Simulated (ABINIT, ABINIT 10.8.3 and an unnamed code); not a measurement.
**MgO (Fm-3m): one GW calculation in two programs**

At matched settings, how closely do two programs agree for MgO (Fm-3m)?

Program: ABINIT 10.8.3 and the unnamed code. Level of theory: PBE and many-body steps on it, plane waves. Results are calculated unless marked as measured.

## (1) The starting structure

The structure is cubic, space group Fm-3m (No. 225). The conventional cell has a = 4.194 Å, b = 4.194 Å, c = 4.194 Å, α = 90.00°, β = 90.00°, γ = 90.00°. Nearest to Mg lie 6 O at 2.10 Å. Nearest to O lie 6 Mg at 2.10 Å. Farther neighbours and most contacts between anions are not listed.

The cell and positions are those that the Materials Project relaxed with its own functionals (PBE, PBE+U or r2SCAN), kept fixed.

## (2) Empty states on the mesh, 8×8×8 mesh, 351 bands

This step: ABINIT 10.8.3; DFT, PBE, plane waves, norm-conserving pseudopotentials.

The sums over transitions need many empty states on a uniform mesh; this step solves for them.

File run.abi:

```
acell 3*1.0 Angstrom
rprim 
  -0.000000000000 2.097001392700 2.097001392700
  2.097001392700 -0.000000000000 2.097001392700
  2.097001392700 2.097001392700 -0.000000000000
ntypat 2
znucl 12 8
natom 2
typat 1 2
xred 
  0.000000000000 0.000000000000 0.000000000000
  0.500000000000 0.500000000000 0.500000000000
pp_dirpath "pseudos"
pseudos "Mg.upf, O.upf"
ecut 38
ngkpt 8 8 8
nshiftk 1
shiftk 0 0 0
kptopt 1
chksymbreak 0
irdden 1
istwfk *1
nband 351
prtvol 0
optdriver 6
gwr_task "HDIAGO"
paral_kgb 0
occopt 1
indata_prefix "in"
outdata_prefix "out"
tmpdata_prefix "tmp"
```

The run is started by

```sh
OMP_NUM_THREADS=1 mpirun -n 4 abinit run.abi > log
```

Log:

```text
.Version 10.8.3 of ABINIT. v10.8.2 released Aug 2026.

 Symmetries : space group Fm -3 m (#225); Bravais cF (face-center cubic)
[... echo of the input left out ...]
== DATASET  1 ==================================================================
-   mpi_nproc: 4, omp_nthreads: 1 (-1 if OMP is not activated)

--- !DatasetInfo
iteration_state: {dtset: 1, }
dimensions: {natom: 2, nkpt: 29, mband: 351, nsppol: 1, nspinor: 1, nspden: 1, mpw: 1411, }
cutoff_energies: {ecut:  38.0, pawecutdg:  -1.0, }
[...]
Direct band gap semiconductor
 Fundamental gap:     4.895 (eV)
   VBM:     4.841 (eV) at k: [ 0.0000E+00,  0.0000E+00,  0.0000E+00]
   CBM:     9.736 (eV) at k: [ 0.0000E+00,  0.0000E+00,  0.0000E+00]
 Direct gap:         4.895 (eV) at k: [ 0.0000E+00,  0.0000E+00,  0.0000E+00]

== END DATASET(S) ==============================================================
================================================================================

 -outvars: echo values of variables after computation  --------
           etotal      0.0000000000E+00
            nband         351
             nkpt          29
          spgroup         225
 [... the other variables as echoed above ...]

 Calculation completed.
```

It took 22 s on 4 MPI ranks of Arm Neoverse V1, shared host; peak memory 0.76 GiB; 88 s of CPU time.

Numbers from this step:

| Property | Result |
| --- | --- |
| gap | 4.895 eV |
| k of the valence top | 0, 0, 0 |
| k of the conduction bottom | 0, 0, 0 |
| least direct gap | 4.895 eV |
| k points computed | 29 |
| lowest point of the top converged band, above the valence top | 385.1067 eV |

On this mesh the gap is 4.895 eV.

The density comes from a self-consistent run that is not shown.

## (3) Screening, 8×8×8 mesh, 144 bands, screening to 283 eV

The RPA dielectric matrix is built and inverted for each q.

This step: RPA screening on PBE, plane waves, norm-conserving pseudopotentials.

Edit run.abi of step 2 so:

```diff
@@ -20,10 +20,11 @@
 chksymbreak 0
-irdden 1
 istwfk *1
-nband 351
-prtvol 0
-optdriver 6
-gwr_task "HDIAGO"
-paral_kgb 0
 occopt 1
+irdwfk 1
+optdriver 3
+nband 144
+ecuteps 10.4
+inclvkb 2
+awtr 1
+symchi 1
 indata_prefix "in"
```

Log:

```text
.Version 10.8.3 of ABINIT. v10.8.2 released Aug 2026.

 Symmetries : space group Fm -3 m (#225); Bravais cF (face-center cubic)
[... echo of the input left out ...]
== DATASET  1 ==================================================================
-   mpi_nproc: 4, omp_nthreads: 1 (-1 if OMP is not activated)

--- !DatasetInfo
iteration_state: {dtset: 1, }
dimensions: {natom: 2, nkpt: 29, mband: 144, nsppol: 1, nspinor: 1, nspden: 1, mpw: 1411, }
cutoff_energies: {ecut:  38.0, pawecutdg:  -1.0, }
electrons: {nelect:   1.60000000E+01, charge:   0.00000000E+00, occopt:   1.00000000E+00, tsmear:   1.00000000E-02, }

 SCREENING: Calculation of the susceptibility and dielectric matrices

 Based on a program developped by R.W. Godby, V. Olevano, G. Onida, and L. Reining.
 Incorporated in ABINIT by V. Olevano, G.-M. Rignanese, and M. Torrent.
.Using double precision arithmetic ; gwpc =  8

[... cell and pseudopotentials left out ...]
--------------------------------------------------------------------------------

 ==== K-mesh for the wavefunctions ====
 Number of points in the irreducible wedge :    29
[... list of points left out ...]
 Together with 48 symmetry operations and time-reversal symmetry
 yields   512 points in the full Brillouin Zone.

 ==== Q-mesh for the screening function ====
 Number of points in the irreducible wedge :    29
[... list of points left out ...]
 Together with 48 symmetry operations and time-reversal symmetry
 yields   512 points in the full Brillouin Zone.

 setmesh: FFT mesh size selected  =    24x   24x   24
          total number of points  =        13824

 vcoul_init : cutoff-mode = AUXILIARY_FUNCTION
 q-points for optical limit:   1
     1)      0.000010    0.000020    0.000030

- screening: taking advantage of time-reversal symmetry
- Maximum band index for partially occupied states nbvw = 8
- Remaining bands to be divided among processors   nbcw = 136
- Number of bands treated by each node ~34

 Number of electrons calculated from density =   16.0000; Expected =   16.0000
 average of density, n =  0.128557
 r_s =    1.2291
 omega_plasma =   34.5863 [eV]

 calculating chi0 at frequencies [eV] :
  1    0.000000E+00    0.000000E+00
  2    0.000000E+00    3.458631E+01

--------------------------------------------------------------------------------
  q-point number  1        q = ( 0.000000, 0.000000, 0.000000) [r.l.u.]
--------------------------------------------------------------------------------
[... chi0 elements left out ...]
 For q-point:  0.000010 0.000020 0.000030
  dielectric constant =   3.0052
  dielectric constant without local fields =   3.2248

  Average fulfillment of the sum rule on Im[epsilon] for q-point    1 :     83.32  [%]
[... wings left out ...]
  q-point number  2        q = ( 0.125000, 0.000000, 0.000000) [r.l.u.]
--------------------------------------------------------------------------------
[... chi0 elements left out ...]
  Average fulfillment of the sum rule on Im[epsilon] for q-point    2 :     95.98  [%]

 [... 27 further q-points ...]
```

Wall time 8.9 min (4 MPI ranks); peak memory 1.7 GiB; 36 min of CPU time.

This step gave:

```
ε∞ with local fields, on this mesh, along the program's q direction : 3.005
the same without local fields                                       : 3.225
plasma frequency                                                    : 34.59 eV
plane waves in the screening matrix                                 : 181
```

Local fields lower ε∞ by 7 %.

## (4) ABINIT, norm-conserving, Godby-Needs plasmon pole

The self-energy is evaluated for the states that the input lists, and the levels follow from it, in one-shot runs by the linearised quasiparticle equation.

This step: G0W0 on PBE, plane waves, norm-conserving pseudopotentials.

Edit run.abi of step 3 so:

```diff
@@ -23,8 +23,15 @@
 irdwfk 1
-optdriver 3
+optdriver 4
 nband 144
+gwcalctyp 0
+ecutsigx 38
+symsigma 1
+nkptgw 1
+kptgw 
+  0.0000000000 0.0000000000 0.0000000000
+bdgw 
+  6 12
 ecuteps 10.4
-inclvkb 2
-awtr 1
-symchi 1
+irdscr 1
+ppmodel 1
 indata_prefix "in"
```

Log:

```text
.Version 10.8.3 of ABINIT. v10.8.2 released Aug 2026.

 Symmetries : space group Fm -3 m (#225); Bravais cF (face-center cubic)
[... echo of the input left out ...]
== DATASET  1 ==================================================================
-   mpi_nproc: 4, omp_nthreads: 1 (-1 if OMP is not activated)

--- !DatasetInfo
iteration_state: {dtset: 1, }
dimensions: {natom: 2, nkpt: 29, mband: 144, nsppol: 1, nspinor: 1, nspden: 1, mpw: 1411, }
cutoff_energies: {ecut:  38.0, pawecutdg:  -1.0, }
electrons: {nelect:   1.60000000E+01, charge:   0.00000000E+00, occopt:   1.00000000E+00, tsmear:   1.00000000E-02, }

 SIGMA: Calculation of the GW corrections

 Based on a program developped by R.W. Godby, V. Olevano, G. Onida, and L. Reining.
 Incorporated in ABINIT by V. Olevano, G.-M. Rignanese, and M. Torrent.
.Using double precision arithmetic ; gwpc =  8

[... cell and pseudopotentials left out ...]
--------------------------------------------------------------------------------

 ==== K-mesh for the wavefunctions ====
 Number of points in the irreducible wedge :    29
[... list of points left out ...]
 Together with 48 symmetry operations and time-reversal symmetry
 yields   512 points in the full Brillouin Zone.

 ==== Q-mesh for screening function ====
 Number of points in the irreducible wedge :    29
[... list of points left out ...]
 Together with 48 symmetry operations and time-reversal symmetry
 yields   512 points in the full Brillouin Zone.

 vcoul_init : cutoff-mode = AUXILIARY_FUNCTION
 q-points for optical limit:   1
     1)      0.000010    0.000020    0.000030
 setmesh: FFT mesh size selected  =    32x   32x   32
          total number of points  =        32768

 Number of electrons calculated from density =   16.0000; Expected =   16.0000
 average of density, n =  0.128557
 r_s =    1.2291
 omega_plasma =   34.5863 [eV]

 === KS Band Gaps ===
  >>>> For spin  1
   Minimum direct gap =   4.8948 [eV], located at k-point      :   0.0000  0.0000  0.0000
   Fundamental gap    =   4.8948 [eV], Top of valence bands at :   0.0000  0.0000  0.0000
                                       Bottom of conduction at :   0.0000  0.0000  0.0000
 SIGMA fundamental parameters:
 PLASMON POLE MODEL  1
 number of plane-waves for SigmaX                 1411
 number of plane-waves for SigmaC and W            181
 number of plane-waves for wavefunctions          1411
 number of bands                                   144
 number of independent spin polarizations            1
 number of spinorial components                      1
 number of k-points in IBZ                          29
 number of q-points in IBZ                          29
 number of symmetry operations                      48
 number of k-points in BZ                          512
 number of q-points in BZ                          512
 number of frequencies for dSigma/dE                 9
 frequency step for dSigma/dE [eV]                0.25
 number of omega for Sigma on real axis              0
 max omega for Sigma on real axis  [eV]           0.00
 zcut for avoiding poles [eV]                     0.10

 EPSILON^-1 parameters (SCR file):
 dimension of the eps^-1 matrix on file            181
 dimension of the eps^-1 matrix used               181
 number of plane-waves for wavefunctions          1411
 number of bands                                   144
 number of q-points in IBZ                          29
 number of frequencies                               2
 number of real frequencies                          1
 number of imag frequencies                          1

 matrix elements of self-energy operator (all in [eV])

 Perturbative Calculation

--- !SelfEnergy_ee
iteration_state: {dtset: 1, }
kpoint     : [   0.000,    0.000,    0.000, ]
spin       : 1
KS_gap     :    4.895
QP_gap     :    7.247
Delta_QP_KS:    2.352
data: !SigmaeeData |
     Band     E0 <VxcDFT>   SigX SigC(E0)      Z dSigC/dE  Sig(E)    E-E0       E
        6   4.841 -20.153 -25.628   3.615   0.808  -0.238 -21.655  -1.502   3.339
        7   4.841 -20.153 -25.628   3.615   0.808  -0.238 -21.655  -1.502   3.339
        8   4.841 -20.153 -25.628   3.615   0.808  -0.238 -21.655  -1.502   3.339
        9   9.736 -13.562  -8.990  -3.578   0.855  -0.170 -12.712   0.850  10.586
       10  20.877  -9.643  -3.733  -4.674   0.865  -0.156  -8.574   1.069  21.946
       11  20.877  -9.643  -3.733  -4.674   0.865  -0.156  -8.574   1.069  21.946
       12  20.877  -9.643  -3.733  -4.674   0.865  -0.156  -8.574   1.069  21.946

== END DATASET(S) ==============================================================
================================================================================

 -outvars: echo values of variables after computation  --------
           etotal      0.0000000000E+00
            nband         144
             nkpt          29
          spgroup         225
 [... the other variables as echoed above ...]

 Calculation completed.
```

Wall time 15 s (4 MPI ranks); peak memory 1.4 GiB.

Numbers from this step:

```
G0W0 gap on the points computed              : 7.247 eV
starting gap on the mesh                     : 4.895 eV
k of the valence top                         : 0, 0, 0
k of the conduction bottom                   : 0, 0, 0
Z at the valence top                         : 0.808
Z at the conduction bottom                   : 0.855
least direct G0W0 gap on the computed points : 7.247 eV
```

The gap on the mesh goes from 4.89 eV to 7.25 eV, a correction of +2.35 eV.

## (5) Screening, 8×8×8 mesh, 144 bands, screening to 283 eV

This step: RPA screening on PBE, plane waves, norm-conserving pseudopotentials.

Edit run.abi of step 4 so:

```diff
@@ -23,15 +23,14 @@
 irdwfk 1
-optdriver 4
+optdriver 3
 nband 144
-gwcalctyp 0
-ecutsigx 38
-symsigma 1
-nkptgw 1
-kptgw 
-  0.0000000000 0.0000000000 0.0000000000
-bdgw 
-  6 12
 ecuteps 10.4
-irdscr 1
-ppmodel 1
+inclvkb 2
+awtr 1
+symchi 1
+gwcalctyp 2
+nfreqre 16
+freqremax 40 eV
+nfreqim 8
+spmeth 1
+nomegasf 120
 indata_prefix "in"
```

Log:

```text
.Version 10.8.3 of ABINIT. v10.8.2 released Aug 2026.

 Symmetries : space group Fm -3 m (#225); Bravais cF (face-center cubic)
[... echo of the input left out ...]
== DATASET  1 ==================================================================
-   mpi_nproc: 4, omp_nthreads: 1 (-1 if OMP is not activated)

--- !DatasetInfo
iteration_state: {dtset: 1, }
dimensions: {natom: 2, nkpt: 29, mband: 144, nsppol: 1, nspinor: 1, nspden: 1, mpw: 1411, }
cutoff_energies: {ecut:  38.0, pawecutdg:  -1.0, }
electrons: {nelect:   1.60000000E+01, charge:   0.00000000E+00, occopt:   1.00000000E+00, tsmear:   1.00000000E-02, }

 SCREENING: Calculation of the susceptibility and dielectric matrices

 Based on a program developped by R.W. Godby, V. Olevano, G. Onida, and L. Reining.
 Incorporated in ABINIT by V. Olevano, G.-M. Rignanese, and M. Torrent.
.Using double precision arithmetic ; gwpc =  8

[... cell and pseudopotentials left out ...]
--------------------------------------------------------------------------------

 ==== K-mesh for the wavefunctions ====
 Number of points in the irreducible wedge :    29
[... list of points left out ...]
 Together with 48 symmetry operations and time-reversal symmetry
 yields   512 points in the full Brillouin Zone.

 ==== Q-mesh for the screening function ====
 Number of points in the irreducible wedge :    29
[... list of points left out ...]
 Together with 48 symmetry operations and time-reversal symmetry
 yields   512 points in the full Brillouin Zone.

 setmesh: FFT mesh size selected  =    24x   24x   24
          total number of points  =        13824

 vcoul_init : cutoff-mode = AUXILIARY_FUNCTION
 q-points for optical limit:   1
     1)      0.000010    0.000020    0.000030

- screening: taking advantage of time-reversal symmetry
- Maximum band index for partially occupied states nbvw = 8
- Remaining bands to be divided among processors   nbcw = 136
- Number of bands treated by each node ~34

 Number of electrons calculated from density =   16.0000; Expected =   16.0000
 average of density, n =  0.128557
 r_s =    1.2291
 omega_plasma =   34.5863 [eV]

 calculating chi0 at frequencies [eV] :
  1    0.000000E+00    0.000000E+00
  2    2.666667E+00    0.000000E+00
  3    5.333333E+00    0.000000E+00
[...]
23    0.000000E+00    8.808531E+01
 24    0.000000E+00    1.240251E+02

--------------------------------------------------------------------------------
  q-point number  1        q = ( 0.000000, 0.000000, 0.000000) [r.l.u.]
--------------------------------------------------------------------------------
[... chi0 elements left out ...]
  [... further frequencies ...]

 No. of calculated frequencies >  15, stop printing
 For q-point:  0.000010 0.000020 0.000030
  dielectric constant =   3.0416
  dielectric constant without local fields =   3.2660

  Average fulfillment of the sum rule on Im[epsilon] for q-point    1 :     83.32  [%]
[... wings left out ...]
  q-point number  2        q = ( 0.125000, 0.000000, 0.000000) [r.l.u.]
--------------------------------------------------------------------------------
[... chi0 elements left out ...]
  [... further frequencies ...]

 No. of calculated frequencies >  15, stop printing
  Average fulfillment of the sum rule on Im[epsilon] for q-point    2 :     95.99  [%]

 [... 27 further q-points ...]
```

Run time: 16 min. Hardware: 4 MPI ranks; peak memory 1.8 GiB.

Numbers from this step:

```
ε∞ with local fields, on this mesh, along the program's q direction : 3.042
the same without local fields                                       : 3.266
plasma frequency                                                    : 34.59 eV
plane waves in the screening matrix                                 : 181
```

[end of part 1 of 2]

[Paths, hosts, dates, memory and timing lines, banners, echoed tables and standing remarks are left out of the program output.]

[Logs are printed without paths, hosts, clocks, repeated set-up lines and the standing remarks that a program may print on its own settings, such as how far it seeks lower states.]

[Runs of the session that timed out or met a known fault of the program may be left out.]

[Hosts, paths, dates, database ids (printed as entryN), source tags and the programs' standing remarks are cut or masked in the printed files.]

[G0W0 gaps are taken among the corrected bands and points alone; a level outside them can change the order at an edge.]

[Where the unnamed code stands beside ABINIT at settings called matched, ABINIT's density can come from a denser mesh and the files from another edition; pairs whose starting gaps differed by over 0.03 eV were left out, so agreement reads better than it is.]
